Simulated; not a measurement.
**From PBE to G0W0: Bi2Te2Pb4S5 (Unnamed)**

How far does one-shot GW move the PBE gap of Bi2Te2Pb4S5 (Unnamed)?

Method: PBE, then G0W0 on it, plane waves, PAW.

## 1. Starting point

It takes space group R-3m (No. 166, trigonal). Conventional cell: a = 4.245 Å, b = 4.245 Å, c = 71.459 Å, α = 90.00°, β = 90.00°, γ = 120.00°. Nearest to Bi lie 3 S at 3.02 Å and 3 Te at 3.04 Å. Nearest to Te lie 3 Bi at 3.04 Å. Nearest to Pb lie 6 S at 2.98 to 2.99 Å. Nearest to Pb lie 6 S at 2.99 Å. Nearest to S lie 3 Pb at 2.98 Å and 3 Bi at 3.02 Å. Nearest to S lie 6 Pb at 2.99 Å. Farther neighbours and most contacts between anions are not listed.

The cell and positions come from the Crystallography Open Database and are kept as given unless a step says otherwise. Spin-orbit coupling is left out unless a step names it.

## 2. The PBE band structure

Levels along a band path and on the mesh show where this functional puts the band edges.

This step: DFT, PBE, plane waves, PAW; PAW set soft_1.

input.yaml reads:

```yaml
crystal:
  lattice:
    - [2.12239, 1.2253624378, 23.81981]
    - [-2.12239, 1.2253624378, 23.81981]
    - [0.0, -2.4507248757, 23.81981]
  atoms:
    - { symbol: Bi, position: [0.54632, 0.54632, 0.54632] }
    - { symbol: Bi, position: [0.45368, 0.45368, 0.45368] }
    - { symbol: Te, position: [0.85456, 0.85456, 0.85456] }
    - { symbol: Te, position: [0.14544, 0.14544, 0.14544] }
    - { symbol: Pb, position: [0.92812, 0.92812, 0.92812] }
    - { symbol: Pb, position: [0.07188, 0.07188, 0.07188] }
    - { symbol: Pb, position: [0.3094, 0.3094, 0.3094] }
    - { symbol: Pb, position: [0.6906, 0.6906, 0.6906] }
    - { symbol: S, position: [0.23765, 0.23765, 0.23765] }
    - { symbol: S, position: [0.76235, 0.76235, 0.76235] }
    - { symbol: S, position: [0.61879, 0.61879, 0.61879] }
    - { symbol: S, position: [0.38121, 0.38121, 0.38121] }
    - { symbol: S, position: [0.0, 0.0, 0.0] }
kpoints:
  mp_grid: { grid: [6, 6, 6] }
  band_path:
    path:
      - [[0.0, 0.0, 0.0], [0.5, 0.5, 0.5], [0.83156908, 0.16843092, 0.5]]
      - [[0.5, -0.16843092, 0.16843092], [0.5, 0.0, 0.0], [0.0, 0.0, 0.0], [0.33421546, -0.33421546, 0.0]]
      - [[0.66578454, 0.0, 0.33421546], [0.5, 0.0, 0.5], [0.0, 0.0, 0.0]]
    npoints: 10
hamiltonian:
  xc: pbe
  pseudopotentials: { kind: paw, paw: { folder: soft_1 } }
scf:
  occupations: { method: fermi_dirac, width: 0.02 }
  n_extra_bands: 8
output:
  eigenvalues: true
  forces: true
  stress: true
  write_density: true
  write_potential: true
  elf: true
  volumetric_format: npy
```

Run with:

```console
dft run input.yaml --threads 2 --pin off --max-ram 92160MiB --backend cuda --events-out ev --progress --plain --runs-dir out --devices 1 --max-vram 13GiB
```

Numbers of over 12 decimals in the logs are rounded to 6 here.

The program printed:

```text
basis.fft_grid_basis auto: the FFT boxes are laid along the combinations [[1, -1, 0], [0, 1, 0], [0, -1, 1]] of the cell's own vectors, 4.245, 23.946 and 4.245 Å long. The dense box has 30×162×30 points. Along the cell's own vectors, as sized, it would have 162×162×162, 29.16 times as many. Of the 12 symmetry operations that the crystal satisfies within crystal.symmetry.tolerance (time reversal apart; of a slab, thos [...]
scf.n_extra_bands = 8 over 74 filled bands (N_el = 148.0): the run solves 82 bands
GPUs: using 1 of 1 available (devices: 1).
Engine: dft, x86_64-unknown-linux-gnu
Pseudopotentials: kind: paw
Pseudopotential: Bi, paw, valence charge 15, recommended cutoff 420 eV (normal), soft_1/Bi.paw
Pseudopotential: Te, paw, valence charge 16, recommended cutoff 420 eV (normal), soft_1/Te.paw
Pseudopotential: Pb, paw, valence charge 14, recommended cutoff 420 eV (normal), soft_1/Pb.paw
Pseudopotential: S, paw, valence charge 6, recommended cutoff 420 eV (normal), soft_1/S.paw
Functional definition: PBE
  parameter kappa = 0.804
  parameter beta = 0.066725
  exchange = pbe_x(kappa = kappa, mu = beta*pi^2/3)
  correlation = pbe_c(beta = beta)
device memory: the entry about to start is reckoned to put 4.8 GiB on a device that reports 55.7 GiB free (of which the cap on the GPU budget leaves the run 13.0 GiB)
GPU FFT provider: cuFFT
GPU libraries: cuBLAS 13.8.2, cuFFT 12.4.0, cuSOLVER 12.3.4
Crystal: 13 atoms, lattice volume = 371.689 Å³
Basis set: ecut = 420 eV, 7219 PW (Γ), FFT grids on a1−a2, a2, −a2+a3, exchange–correlation on 60×324×60 points (8 copies of the dense FFT grid, shifted against one another)
Bands: 82, of which v1, the nominal top of the filled ones, is band 74 counted from 1 (73 counted from 0)
Symmetry: 12 space group operations
Space group: R-3m (ITA 166), of the structure as read, at distance tolerance 7.2e-5 Å
k-points: 32 of 216
Non-local potential: Bi, projectors of the file, l = 0: 2, l = 1: 2, l = 2: 2, l = 3: 1
Non-local potential: Te, projectors of the file, l = 0: 2, l = 1: 2, l = 2: 2, l = 3: 1
Non-local potential: Pb, projectors of the file, l = 0: 2, l = 1: 2, l = 2: 2, l = 3: 1
Non-local potential: S, projectors of the file, l = 0: 2, l = 1: 2, l = 2: 1
PAW form: soft (Blöchl's): semilocal exchange-correlation on the pseudo side does not see the compensation charge
PAW one-centre angular grid: Bi, 590 points (default); XC on 64 Gauss nodes
PAW one-centre angular grid: Te, 590 points (default); XC on 64 Gauss nodes
PAW one-centre angular grid: Pb, 590 points (default); XC on 64 Gauss nodes
PAW one-centre angular grid: S, 110 points (default); XC on 64 Gauss nodes
Initial density: superposition of atomic densities (chi_scale 0.1, normalization cell, long waves of neutral atoms (reshape's long-wave potential 7.55 eV rms, cloud 2.53 Å wide))
Initial wavefunctions: pseudopotential atomic-orbital guess
GPU buffer pool allocated for 145800 grid points (all kernels)
GPU transforms: local potential and band sums: pruned to the plane-wave sphere, on 30×162×30
Functional: x = pbe(κ = 0.804, μ = 0.219515), c = pbe(β = 0.066725)
SCF iter   1: F=—  HF=-90911.678538 eV  |F-HF|=—  |Δ(HF+E_count)|=         —  Δρ=2.72e-2  dr2=6.46e0  ethr=3.10e-3  ⟨swp⟩=7.4  Hψ=11630  notcnv=0
preconditioner: auto → Resta (q_TF=auto, 2.340 Å⁻¹)  ε∞=4.0  [insulator: Δε(μ)=0.699 eV  Ē_g=11.490 eV  σ=0.020 eV  W_gap=1.00  n_scr=88 (ndim 8)  ℏωp=20.0 eV  f_vac=0.001  D(μ)=0.00/eV (n_scr^D=0)  ε∞_Penn≈4.0]
SCF iter   2: F=—  HF=-90910.262605 eV  |F-HF|=—  |Δ(HF+E_count)|=    1.42e0  Δρ=1.32e-2  dr2=1.23e0  ethr=3.10e-3  ⟨swp⟩=2.9  Hψ=3867  notcnv=0  defer=65
SCF iter   3: F=—  HF=-90910.020745 eV  |F-HF|=—  |Δ(HF+E_count)|=   2.42e-1  Δρ=3.88e-3  dr2=9.02e-2  ethr=8.30e-4  ⟨swp⟩=3.0  Hψ=3747  notcnv=0  defer=65
SCF iter   4: F=—  HF=-90910.027086 eV  |F-HF|=—  |Δ(HF+E_count)|=   6.34e-3  Δρ=9.37e-4  dr2=1.44e-2  ethr=6.09e-5  ⟨swp⟩=3.6  Hψ=4869  notcnv=0  defer=66
SCF iter   5: F=—  HF=-90910.028722 eV  |F-HF|=—  |Δ(HF+E_count)|=   1.64e-3  Δρ=2.63e-4  dr2=5.27e-4  ethr=9.71e-6  ⟨swp⟩=2.0  Hψ=4011  notcnv=0  defer=66
SCF iter   6: F=—  HF=-90910.028961 eV  |F-HF|=—  |Δ(HF+E_count)|=   2.39e-4  Δρ=9.62e-5  dr2=1.18e-4  ethr=3.56e-7  ⟨swp⟩=2.3  Hψ=4663  notcnv=0  defer=66
SCF iter   7: F=—  HF=-90910.029008 eV  |F-HF|=—  |Δ(HF+E_count)|=   4.70e-5  Δρ=3.30e-5  dr2=9.47e-6  ethr=7.97e-8  ⟨swp⟩=2.0  Hψ=3433  notcnv=0  defer=66
SCF iter   8: F=—  HF=-90910.029453 eV  |F-HF|=—  |Δ(HF+E_count)|=   4.45e-4  Δρ=1.09e-5  dr2=1.14e-6  ethr=6.40e-9  ⟨swp⟩=2.4  Hψ=4250  notcnv=0  defer=66
SCF iter   9: F=-90910.029453 eV  HF=-90910.029453 eV  |F-HF|=9.02e-8  |Δ(HF+E_count)|=   5.33e-7  Δρ=3.23e-6  dr2=6.89e-8  ethr=6.76e-11  ⟨swp⟩=17.2  Hψ=27756  notcnv=0
SCF 1 converged in 9 iterations: F = -90910.029453 eV  dr2 = 6.89e-8
  greatest PAW one-centre occupation: 0.998 electrons in one spin orbital (limit 2), on the Te atom at site 3 (counted from 0), in its partial waves of l = 2
device memory: the entry about to start is reckoned to put 3.8 GiB on a device that reports 52.3 GiB free (of which the cap on the GPU budget leaves the run 13.0 GiB)
NSCF: frozen V_eff on 73 k-points
SCF converged after 9 iterations
Free energy (F): -90910.029453 eV
Harris-Foulkes:  -90910.029453 eV  (|F-HF|=9.02e-8)
Internal energy: -90910.029453 eV  (E = F + TS)
E sigma→0 (E₀):  -90910.029453 eV
Entropy (-TS):   -0.000000 eV (-0.000 meV/atom)
Fermi energy:    8.549283 eV
--- Per-component energies (eV) ---
  E_band       = -992.993365
  E_kinetic    = 2538.394104
  E_local      = -11774.204488  (includes V_loc(G=0)·N_el)
  E_nonlocal   = 2341.136013
  E_hartree    = 4908.784176
  E_xc         = -1819.766259
  E_vxc        = -1434.589866  (∫ρ·V_xc dr)
  E_paw        = -75267.895428  (= ΣΔE_a)
  E_vpaw       = -2481.291322  (= ΣTr[D̂ρ^β])
  E_aug_tail   = 0.000565  (compensation charges beyond the density's cutoff)
  E_ewald      = -11836.478137
  E_smearing   = -0.000000  (= −TS)
  E_closure    = 0.000000  (closes the sum)
  Σ components = -90910.029453   (vs F -90910.029453, Δ=0.00e0)
--- Forces (eV/Å), atoms counted from 1 ---
  atom   1  Bi    -0.00000000    -0.00000000     0.03150664
  atom   2  Bi     0.00000000     0.00000000    -0.03150664
  atom   3  Te    -0.00000000     0.00000000    -0.02521726
  atom   4  Te     0.00000000    -0.00000000     0.02521726
  atom   5  Pb     0.00000000     0.00000000    -0.02765773
  atom   6  Pb    -0.00000000    -0.00000000     0.02765773
  atom   7  Pb     0.00000000     0.00000000    -0.01050657
  atom   8  Pb    -0.00000000    -0.00000000     0.01050657
  atom   9  S     -0.00000000    -0.00000000     0.00766667
  atom  10  S      0.00000000     0.00000000    -0.00766667
  atom  11  S     -0.00000000    -0.00000000     0.01281476
  atom  12  S      0.00000000     0.00000000    -0.01281476
  atom  13  S     -0.00000000    -0.00000000     0.00000000
  max |Σ_I F_I| component: 8.67e-18 eV/Å
--- Stress (GPa, compression-positive) ---
        1.068986       0.000000       0.000000
        0.000000       1.068986      -0.000000
        0.000000      -0.000000       1.143625
  P = ⅓ Tr σ = 1.0939 GPa (10.939 kbar)
--- Band table (eV; the first three rows and the last of 32) ---
  k-point 0: bands = [... 70 lower, 7.5363, 7.5923, 7.7980, 8.3454, 8.7522, 9.3886, 9.7658, 9.8784, ... 4 higher]
  k-point 1: bands = [... 70 lower, 7.3914, 7.5095, 7.5292, 7.9783, 9.4563, 9.8115, 10.1002, 10.2297, ... 4 higher]
  k-point 2: bands = [... 70 lower, 7.1417, 7.2187, 7.4647, 7.9503, 9.3605, 9.9074, 10.2625, 10.4244, ... 4 higher]
  k-point 31: bands = [... 70 lower, 7.5358, 7.5358, 8.0168, 8.1415, 9.0053, 9.1174, 9.8967, 9.9009, ... 4 higher]
```

Wall time 12 s (1 × NVIDIA H100 80GB HBM3 (shared by 6 runs) with 2 threads of AMD EPYC 7R13 (Zen 3), shared host); peak memory 1.4 GiB; 15 s of CPU time.

The column dr2 measures how far the density is from self-consistency, as an energy; F and HF (Harris–Foulkes) agree once it is small.

This step gave:

```
pressure             : 1.094 GPa
filled bands         : 74
gap                  : 0.4067 eV
valence top at       : Γ
conduction bottom at : Γ
least direct gap     : 0.4067 eV
```

Over mesh and path the gap is 0.407 eV, direct, at k = Γ.

Electronic bands along the path, in eV, zero at the top of the highest nominally filled band:

```csv
point,band 71,band 72,band 73,band 74,band 75,band 76,band 77,band 78
Γ,-0.81,-0.75,-0.55,0.00,0.41,1.04,1.42,1.53
halfway,-0.81,-0.81,-0.45,-0.09,0.51,0.93,1.49,1.54
T,-0.81,-0.81,-0.33,-0.20,0.66,0.77,1.55,1.56
halfway,-1.00,-0.82,-0.80,-0.67,1.63,1.75,1.83,1.90
H2,-1.15,-1.11,-0.92,-0.84,1.74,1.76,2.16,2.28
jump to H0,-1.15,-1.11,-0.92,-0.84,1.74,1.76,2.16,2.28
halfway,-1.31,-1.07,-0.77,-0.74,1.43,1.49,1.98,2.25
L,-1.30,-1.24,-1.10,-0.30,0.74,1.52,1.84,1.94
halfway,-1.09,-0.85,-0.68,-0.54,1.29,1.42,1.97,2.08
Γ,-0.81,-0.75,-0.55,0.00,0.41,1.04,1.42,1.53
halfway,-1.12,-1.08,-0.67,-0.59,1.55,1.69,1.95,2.11
S0,-1.22,-1.03,-0.95,-0.83,1.73,1.77,2.15,2.31
jump to S2,-1.22,-1.03,-0.95,-0.83,1.73,1.77,2.15,2.31
halfway,-1.20,-0.89,-0.85,-0.66,1.26,1.73,1.87,2.04
F,-1.50,-1.35,-0.86,-0.37,0.87,1.28,1.86,2.09
halfway,-1.08,-0.90,-0.81,-0.43,1.18,1.58,1.89,2.07
Γ,-0.81,-0.75,-0.55,0.00,0.41,1.04,1.42,1.53
```

Valence density in the ac plane of the conventional cell at fractional y = 0.000, with atoms of Bi and Te and Pb and S within 0.2 Å of it. It is the smooth field of the valence electrons, not physical close to the nuclei.

Ten steps, logarithmic in the rise over the least value, from '_' (0.03 × 1e0 e/Å³) to '@' (5.22 × 1e0 e/Å³), each cell a mean:
```
--==--::::::::::::::::----==
%%%%**==::::::::::::--++##%%
::......::::------::......::
@@%%**==--........::--++##@@
______..::::------::..______
++++++--::::::::::::--==++++
........::::------::........
%%%%**==::::::::::::--++##%%
----::::::::::--::::::::----
======--::::::::::::::======
%%##**==::::::::::::--++##%%
++==--::::::::::::::::::==++
**++==::::::::::::::::--++**
%%##**--::::::::::::--==**##
==++==--::::::::::::--==++==
--::::::::::----::::::::::--
%%%%**==::::::::::::--++##%%
::......::::------::......::
++++++--::::::::::::--==++++
______..::::------::..______
@@%%**==--::......::--++##@@
--::::..::::------::....::::
%%##**==::::::::::::--++##%%
======--::::::::::::::--====
```
Columns run along a (4.2 Å), rows up along c (71.5 Å), edges of the conventional cell, whose origin can differ from the input's. Atoms in or near the plane, at fractional coordinates: Bi at (0.00, 0.55), Bi at (0.00, 0.45), Te at (0.00, 0.85), Te at (0.00, 0.15), Pb at (0.00, 0.93), Pb at (0.00, 0.07), Pb at (0.00, 0.31), Pb at (0.00, 0.69), S at (0.00, 0.24), S at (0.00, 0.76), S at (0.00, 0.62), S at (0.00, 0.38), S at (0.00, 0.00).

ELF in the ac plane of the conventional cell at fractional y = 0.000, with atoms of Bi and Te and Pb and S within 0.2 Å of it. It is the smooth field of the valence electrons, not physical close to the nuclei.

Ten even steps from '0' (0.07) to '9' (0.61), each cell a mean:
```
45543333333454
23443445433432
11113566642111
45787411268865
00035789874100
78985322246997
22112456532112
33443345433443
44433344333344
46764222235675
22333455543332
11245777765311
11246777765321
22333455543322
56874222235775
43323344432333
33443345433443
32222455532122
68985322246897
00135788864200
45787411268865
11113566642111
22443455433432
45553222234554
```
Columns run along a (4.2 Å), rows up along c (71.5 Å), edges of the conventional cell, whose origin can differ from the input's. Atoms in or near the plane, at fractional coordinates: Bi at (0.00, 0.55), Bi at (0.00, 0.45), Te at (0.00, 0.85), Te at (0.00, 0.15), Pb at (0.00, 0.93), Pb at (0.00, 0.07), Pb at (0.00, 0.31), Pb at (0.00, 0.69), S at (0.00, 0.24), S at (0.00, 0.76), S at (0.00, 0.62), S at (0.00, 0.38), S at (0.00, 0.00).

(Part 1 of 2 ends here.)

[Paths, hosts, dates, memory and timing lines, banners, echoed tables and standing remarks are left out of the program output.]

[Logs are printed without paths, hosts, clocks, repeated set-up lines and the standing remarks that a program may print on its own settings, such as how far it seeks lower states.]

[Runs of the session that timed out or met a known fault of the program may be left out.]

[Cells called generated may have been cut or substituted from an entry of the Crystallography Open Database or the Materials Project.]

[Hosts, paths, dates, database ids (printed as entryN), source tags and the programs' standing remarks are cut or masked in the printed files.]

[Where an RPA ε∞ is given, it is that of the G0W0 mesh and is not shown converged in it. Names of k-points follow the symmetry that the program found, which can be lower than the space group named. Band edges on a path are those of the sampled points; other points can move an edge, and change direct to indirect where valleys lie close.]

[Hybrid gaps are those of their k-mesh and are not shown converged in it.]
